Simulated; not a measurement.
# CsPbI2Br (P4/mmm): band gap by G0W0 on HSE06

Aim: the quasiparticle gap of CsPbI2Br (P4/mmm), starting from HSE06.

Main program and level: unnamed code; HSE06, then G0W0 on it, plane waves, PAW.

## (1) Starting point

It takes space group P4/mmm (No. 123, tetragonal). The conventional cell has a = 6.375 Å, b = 6.375 Å, c = 5.962 Å, α = 90.00°, β = 90.00°, γ = 90.00°. Cs has 8 I at 4.36 Å and 4 Br at 4.51 Å nearest. Nearest to Pb lie 2 Br at 2.98 Å and 4 I at 3.19 Å. Nearest to I lie 2 Pb at 3.19 Å and 4 Cs at 4.36 Å. Br has 2 Pb at 2.98 Å and 4 Cs at 4.51 Å nearest. Farther neighbours and most contacts between anions are not listed.

The cell and positions are those that the Materials Project relaxed with its own functionals (PBE, PBE+U or r2SCAN), kept fixed. Spin-orbit coupling is left out unless a step names it.

The logs state that the PAW files were generated under PBE.

## (2) HSE06 levels on the mesh and at listed points

HSE06 mixes in a quarter of exact exchange at short range.

This step: DFT, HSE06, plane waves, PAW; PAW set soft_1.

Input file input.yaml:

```yaml
crystal:
  lattice:
    - [6.375296, 0.0, 0.0]
    - [0.0, 6.375296, 0.0]
    - [0.0, 0.0, 5.96222]
  atoms:
    - { symbol: Cs, position: [0.5, 0.5, 0.5] }
    - { symbol: Pb, position: [0.0, 0.0, 0.0] }
    - { symbol: I, position: [0.0, 0.5, 0.0] }
    - { symbol: I, position: [0.5, 0.0, 0.0] }
    - { symbol: Br, position: [0.0, 0.0, 0.5] }
kpoints:
  mp_grid: { grid: [2, 2, 4] }
  band_path:
    path:
      - [0.0, 0.0, 0.0]
      - [0.0, 0.5, 0.0]
      - [0.5, 0.5, 0.0]
      - [0.0, 0.0, 0.5]
      - [0.0, 0.5, 0.5]
      - [0.5, 0.5, 0.5]
    npoints: 1
hamiltonian:
  xc: hse06
  pseudopotentials: { kind: paw, paw: { folder: soft_1 } }
scf:
  occupations: { method: fixed }
  n_extra_bands: 5
output:
  eigenvalues: true
```

Run with:

```console
dft run input.yaml --threads 2 --pin off --max-ram 92160MiB --backend cuda --events-out ev --progress --plain --runs-dir out --devices 1 --max-vram 13GiB
```

Numbers of over 12 decimals in the logs are rounded to 6 here.

Log:

```text
scf.n_extra_bands = 5 over 32 filled bands (N_el = 64.0): the run solves 37 bands
GPUs: using 1 of 1 available (devices: 1).
Engine: dft, x86_64-unknown-linux-gnu
Pseudopotentials: kind: paw
Pseudopotential: Cs, paw, valence charge 9, recommended cutoff 420 eV (normal), soft_1/Cs.paw
Pseudopotential: Pb, paw, valence charge 14, recommended cutoff 420 eV (normal), soft_1/Pb.paw
Pseudopotential: I, paw, valence charge 17, recommended cutoff 420 eV (normal), soft_1/I.paw
Pseudopotential: Br, paw, valence charge 7, recommended cutoff 420 eV (normal), soft_1/Br.paw
Functional definition: HSE06
  parameter a = 0.25
  parameter omega = 0.11/bohr
  exchange = pbe_x - a*pbe_x_sr(omega) + a*exact_x_sr(omega)
  correlation = pbe_c
davidson cushion auto → on  (no smearing: the cushion is to keep the highest requested band from converging to the state above it; pin scf.eigensolver.cushion to override)
device memory: the entry about to start is reckoned to put 1.9 GiB on a device that reports 40.5 GiB free (of which the cap on the GPU budget leaves the run 13.0 GiB)
GPU FFT provider: cuFFT
GPU libraries: cuBLAS 13.8.2, cuFFT 12.4.0, cuSOLVER 12.3.4
Crystal: 5 atoms, lattice volume = 242.331 Å³
Basis set: ecut = 420 eV, 4695 PW (Γ)
Bands: 37, of which v1, the nominal top of the filled ones, is band 32 counted from 1 (31 counted from 0)
Symmetry: 16 space group operations
Space group: P4/mmm (ITA 123), of the structure as read, at distance tolerance 6.2e-5 Å
k-points: 9 of 16
Non-local potential: Cs, projectors of the file, l = 0: 3, l = 1: 2, l = 2: 2, l = 3: 2
Non-local potential: Pb, projectors of the file, l = 0: 2, l = 1: 2, l = 2: 2, l = 3: 1
Non-local potential: I, projectors of the file, l = 0: 2, l = 1: 2, l = 2: 2, l = 3: 1
Non-local potential: Br, projectors of the file, l = 0: 2, l = 1: 2, l = 2: 2
PAW form: soft (Blöchl's): semilocal exchange-correlation on the pseudo side does not see the compensation charge
PAW frozen core: Cs, regenerated for the run's functional, and the local potential with it (the file was generated under x = pbe(κ = 0.804, μ = 0.219515), c = pbe(β = 0.066725))
PAW frozen core: Pb, regenerated for the run's functional, and the local potential with it (the file was generated under x = pbe(κ = 0.804, μ = 0.219515), c = pbe(β = 0.066725))
PAW frozen core: I, regenerated for the run's functional, and the local potential with it (the file was generated under x = pbe(κ = 0.804, μ = 0.219515), c = pbe(β = 0.066725))
PAW frozen core: Br, regenerated for the run's functional, and the local potential with it (the file was generated under x = pbe(κ = 0.804, μ = 0.219515), c = pbe(β = 0.066725))
PAW one-centre angular grid: Cs, 194 points (default); XC on 96 Gauss nodes
PAW one-centre angular grid: Pb, 590 points (default); XC on 64 Gauss nodes
PAW one-centre angular grid: I, 590 points (default); XC on 96 Gauss nodes
PAW one-centre angular grid: Br, 110 points (default); XC on 64 Gauss nodes
Initial density: superposition of atomic densities (chi_scale 0.1, normalization cell, long waves kept (reshape's long-wave potential 0.01 eV rms))
Initial wavefunctions: pseudopotential atomic-orbital guess
GPU buffer pool allocated for 81000 grid points (all kernels)
GPU transforms: local potential and band sums: pruned to the plane-wave sphere, on 45×45×40
Functional: x = pbe(κ = 0.804, μ = 0.219515), c = pbe(β = 0.066725), warm-up for x = pbe(κ = 0.804, μ = 0.219515) + 0.25 (exact − pbe) at short range (hse, ω = 0.207870 Å⁻¹), c = pbe(β = 0.066725); HSE06 as pw.x's `hse` composes it (authors' and Libxc's form: `xc: wpbeh`)
SCF iter   1: F=—  HF=-35395.116638 eV  |F-HF|=—  |Δ(HF+E_count)|=         —  Δρ=1.83e-2  dr2=2.27e0  ethr=1.00e-1  ⟨swp⟩=7.2  Hψ=930  notcnv=0
preconditioner: auto → none  [insulator: Δε(μ)=1.449 eV  Ē_g=9.153 eV  n_scr=32 (ndim 8)  ℏωp=13.1 eV  f_vac=0.067]
iter 2 solved again at ethr=2.51e-4 eV; its pass at ethr=3.55e-3 eV (dr2=1.61e-1 eV) is discarded
SCF iter   2: F=—  HF=-35394.105402 eV  |F-HF|=—  |Δ(HF+E_count)|=    1.01e0  Δρ=6.44e-3  dr2=1.61e-1  ethr=2.51e-4  ⟨swp⟩=5.9  Hψ=1806  notcnv=0  defer=15
SCF iter   3: F=—  HF=-35394.072691 eV  |F-HF|=—  |Δ(HF+E_count)|=   3.27e-2  Δρ=2.29e-3  dr2=8.85e-3  ethr=2.51e-4  ⟨swp⟩=6.0  Hψ=916  notcnv=0  defer=6
SCF iter   4: F=—  HF=-35394.077937 eV  |F-HF|=—  |Δ(HF+E_count)|=   5.25e-3  Δρ=7.73e-4  dr2=1.77e-3  ethr=1.38e-5  ⟨swp⟩=6.9  Hψ=979  notcnv=0  defer=8
SCF iter   5: F=-35394.078335 eV  HF=-35394.078442 eV  |F-HF|=1.07e-4  |Δ(HF+E_count)|=   5.05e-4  Δρ=1.75e-4  dr2=1.44e-4  ethr=2.77e-6  ⟨swp⟩=5.6  Hψ=964  notcnv=0  defer=2
SCF 1 stopped early in 5 iterations: F = -35394.078335 eV  dr2 = 1.44e-4
  greatest PAW one-centre occupation: 0.999 electrons in one spin orbital (limit 2), on the I atom at site 2 (counted from 0), in its partial waves of l = 2
device memory: the entry about to start is reckoned to put 2.5 GiB on a device that reports 40.5 GiB free (of which the cap on the GPU budget leaves the run 13.0 GiB)
GPU FFT provider: cuFFT
GPU libraries: cuBLAS 13.8.2, cuFFT 12.4.0, cuSOLVER 12.3.4
Initial density: handed on by an earlier stage of this run
Initial wavefunctions: those handed on with the density
GPU buffer pool allocated for 81000 grid points (all kernels)
GPU transforms: local potential and band sums: pruned to the plane-wave sphere, on 45×45×40
Functional: x = pbe(κ = 0.804, μ = 0.219515) + 0.25 (exact − pbe) at short range (hse, ω = 0.207870 Å⁻¹), c = pbe(β = 0.066725); HSE06 as pw.x's `hse` composes it (authors' and Libxc's form: `xc: wpbeh`)
Exchange kernel: α = 0.2500, screened, ω = 0.2079 Å⁻¹, Wigner–Seitz truncation, v(0) = 1012.7645 eV·Å³, q-mesh 2×2×4, nearest image of the exchange supercell L = 12.75 Å, pair-density grid 30×30×27, without the augmentation charges, whose exchange is taken in its separable form by FFT convolution over the k-point mesh (sized by the pseudopotential files, 45×45×40 at the most), smooth part of the exact exchange by density-matrix convolution in up to 4.09 GiB of GPU memory as planned if the GPU has room (build and FFT work areas not counted)
Frozen-core exchange: fock
SCF iter   1: F=—  HF=-35413.978944 eV  |F-HF|=—  |Δ(HF+E_count)|=         —  Δρ=3.02e-3  dr2=2.53e-2  ethr=2.25e-6  ⟨swp⟩=8.9  Hψ=1697  notcnv=0
preconditioner: auto → none  [insulator: Δε(μ)=2.084 eV  Ē_g=10.050 eV  n_scr=32 (ndim 8)  ℏωp=13.1 eV  f_vac=0.139]
SCF iter   2: F=—  HF=-35413.970180 eV  |F-HF|=—  |Δ(HF+E_count)|=   8.76e-3  Δρ=1.07e-3  dr2=2.95e-3  ethr=2.25e-6  ⟨swp⟩=4.6  Hψ=1089  notcnv=0
SCF iter   3: F=—  HF=-35413.979240 eV  |F-HF|=—  |Δ(HF+E_count)|=   9.06e-3  Δρ=5.15e-4  dr2=8.91e-4  ethr=2.25e-6  ⟨swp⟩=4.4  Hψ=1091  notcnv=0
SCF iter   4: F=—  HF=-35413.978954 eV  |F-HF|=—  |Δ(HF+E_count)|=   2.87e-4  Δρ=7.91e-5  dr2=2.58e-5  ethr=1.31e-6  ⟨swp⟩=3.8  Hψ=833  notcnv=0
SCF iter   5: F=—  HF=-35413.979071 eV  |F-HF|=—  |Δ(HF+E_count)|=   1.18e-4  Δρ=5.16e-5  dr2=1.11e-5  ethr=1.92e-8  ⟨swp⟩=5.1  Hψ=1107  notcnv=0
SCF iter   6: F=-35413.979068 eV  HF=-35413.979068 eV  |F-HF|=2.39e-7  |Δ(HF+E_count)|=   3.47e-6  Δρ=9.08e-6  dr2=8.06e-7  ethr=1.66e-8  ⟨swp⟩=3.9  Hψ=858  notcnv=0
SCF 2 stopped early in 6 iterations: F = -35413.979068 eV  dr2 = 8.06e-7
hybrid outer 1: dexx = +1.049e-2 eV, tail = 3.22e-5 eV
GPU FFT provider: cuFFT
GPU libraries: cuBLAS 13.8.2, cuFFT 12.4.0, cuSOLVER 12.3.4
GPU buffer pool allocated for 81000 grid points (all kernels)
GPU transforms: local potential and band sums: pruned to the plane-wave sphere, on 45×45×40
Exchange kernel: α = 0.2500, screened, ω = 0.2079 Å⁻¹, Wigner–Seitz truncation, v(0) = 1012.7645 eV·Å³, q-mesh 2×2×4, nearest image of the exchange supercell L = 12.75 Å, pair-density grid 30×30×27, without the augmentation charges, whose exchange is taken in its separable form by FFT convolution over the k-point mesh (sized by the pseudopotential files, 45×45×40 at the most), smooth part of the exact exchange by density-matrix convolution in up to 4.09 GiB of GPU memory as planned if the GPU has room (build and FFT work areas not counted)
Frozen-core exchange: fock
SCF iter   1: F=—  HF=-35413.979011 eV  |F-HF|=—  |Δ(HF+E_count)|=         —  Δρ=1.98e-5  dr2=8.15e-7  ethr=2.52e-7  ⟨swp⟩=3.6  Hψ=788  notcnv=0
preconditioner: auto → none  [insulator: Δε(μ)=2.065 eV  Ē_g=10.038 eV  n_scr=32 (ndim 8)  ℏωp=13.1 eV  f_vac=0.149]
SCF iter   2: F=—  HF=-35413.979012 eV  |F-HF|=—  |Δ(HF+E_count)|=   1.65e-7  Δρ=9.85e-6  dr2=1.23e-7  ethr=8.86e-10  ⟨swp⟩=5.2  Hψ=1161  notcnv=0
iter 3 solved again at ethr=6.60e-12 eV; its pass at ethr=1.27e-10 eV (dr2=4.22e-9 eV) is discarded
SCF iter   3: F=-35413.979012 eV  HF=-35413.979012 eV  |F-HF|=2.18e-11  |Δ(HF+E_count)|=   4.36e-9  Δρ=2.17e-6  dr2=4.59e-8  ethr=6.60e-12  ⟨swp⟩=4.7  Hψ=1747  notcnv=0  defer=4
SCF 3 converged in 3 iterations: F = -35413.979012 eV  dr2 = 4.59e-8
  greatest PAW one-centre occupation: 0.999 electrons in one spin orbital (limit 2), on the I atom at site 3 (counted from 0), in its partial waves of l = 2
hybrid outer 2: dexx = +3.508e-7 eV, tail = 1.05e-7 eV, Δε = 3.16e-3 eV (about 2.22e-4 eV left of the loop's levels)
device memory: the entry about to start is reckoned to put 1.0 GiB on a device that reports 40.7 GiB free (of which the cap on the GPU budget leaves the run 13.0 GiB)
NSCF: frozen V_eff on 6 k-points
hybrid SCF converged: 2 outer / 9 inner (+5 warm-up), last move |dexx| = 3.51e-7 eV, tail = 1.05e-7 eV
Stability not checked: this state was not tested for a lower state beside it, because the functional holds exact exchange (a hybrid, or Hartree-Fock), whose exchange loop this test does not read (fock_operator; see scf.lower_state_search)
Free energy (F): -35413.979012 eV
Frozen-core exchange: fock
Harris-Foulkes:  -35413.979012 eV  (|F-HF|=2.18e-11)
Internal energy: -35413.979012 eV  (E = F + TS)
E sigma→0 (E₀):  -35413.979012 eV
Fermi energy:    3.239026 eV
--- Per-component energies (eV) ---
  E_band       = -1142.590777
  E_kinetic    = 883.875721
  E_local      = -7378.383701  (includes V_loc(G=0)·N_el)
  E_nonlocal   = 606.992866
  E_hartree    = 3203.636984
  E_xc         = -639.843237
  E_vxc        = -487.005442  (∫ρ·V_xc dr)
  E_exx        = -161.095287  (= α·E_x^exact, valence–valence)
  E_paw        = -27350.649444  (= ΣΔE_a)
  E_vpaw       = -853.152207  (= ΣTr[D̂ρ^β])
  E_aug_tail   = -0.005035  (compensation charges beyond the density's cutoff)
  E_ewald      = -4577.602600
  E_core_change = -0.905280  (= ΣΔE_core)
  E_smearing   = -0.000000  (= −TS)
  E_closure    = -0.000000  (closes the sum)
  Σ components = -35413.979012   (vs F -35413.979012, Δ=0.00e0)
--- Band table (eV; the first three rows and the last of 9) ---
  k-point 0: bands = [... 28 lower, 1.6947, 1.7226, 1.7627, 1.7627, 7.1223, 8.0096, 8.4318, 8.5979, ... 1 higher]
  k-point 1: bands = [... 28 lower, 1.5772, 1.6191, 1.7234, 1.7234, 7.7566, 8.1370, 8.4639, 8.8355, ... 1 higher]
  k-point 2: bands = [... 28 lower, 1.5219, 1.6853, 1.6853, 1.8248, 6.4003, 8.8718, 8.9191, 9.2664, ... 1 higher]
  k-point 8: bands = [... 28 lower, 1.9660, 1.9660, 2.2158, 3.2390, 5.3040, 5.3040, 5.4518, 8.1606, ... 1 higher]
```

Elapsed: 24 s, on 1 × NVIDIA H100 80GB HBM3 (shared by 6 runs) with 2 threads of AMD EPYC 7R13 (Zen 3), shared host; peak memory 1.3 GiB; 29 s of CPU time.

This step gave:

* gap: 2.065 eV
* valence top at: A
* conduction bottom at: A
* least direct gap: 2.065 eV
* exact-exchange fraction: 0.25

Over mesh and listed points the gap is 2.065 eV, direct, at k = (0.500, 0.500, 0.500).

[end of part 1 of 2]

[Paths, hosts, dates, memory and timing lines, banners, echoed tables and standing remarks are left out of the program output.]

[Logs are printed without paths, hosts, clocks, repeated set-up lines and the standing remarks that a program may print on its own settings, such as how far it seeks lower states.]

[Runs of the session that timed out or met a known fault of the program may be left out.]

[Cells called generated may have been cut or substituted from an entry of the Crystallography Open Database or the Materials Project.]

[Hosts, paths, dates, database ids (printed as entryN), source tags and the programs' standing remarks are cut or masked in the printed files.]

[Where an RPA ε∞ is given, it is that of the G0W0 mesh and is not shown converged in it. Names of k-points follow the symmetry that the program found, which can be lower than the space group named. Band edges on a path are those of the sampled points; other points can move an edge, and change direct to indirect where valleys lie close.]

[Hybrid gaps are those of their k-mesh and are not shown converged in it.]
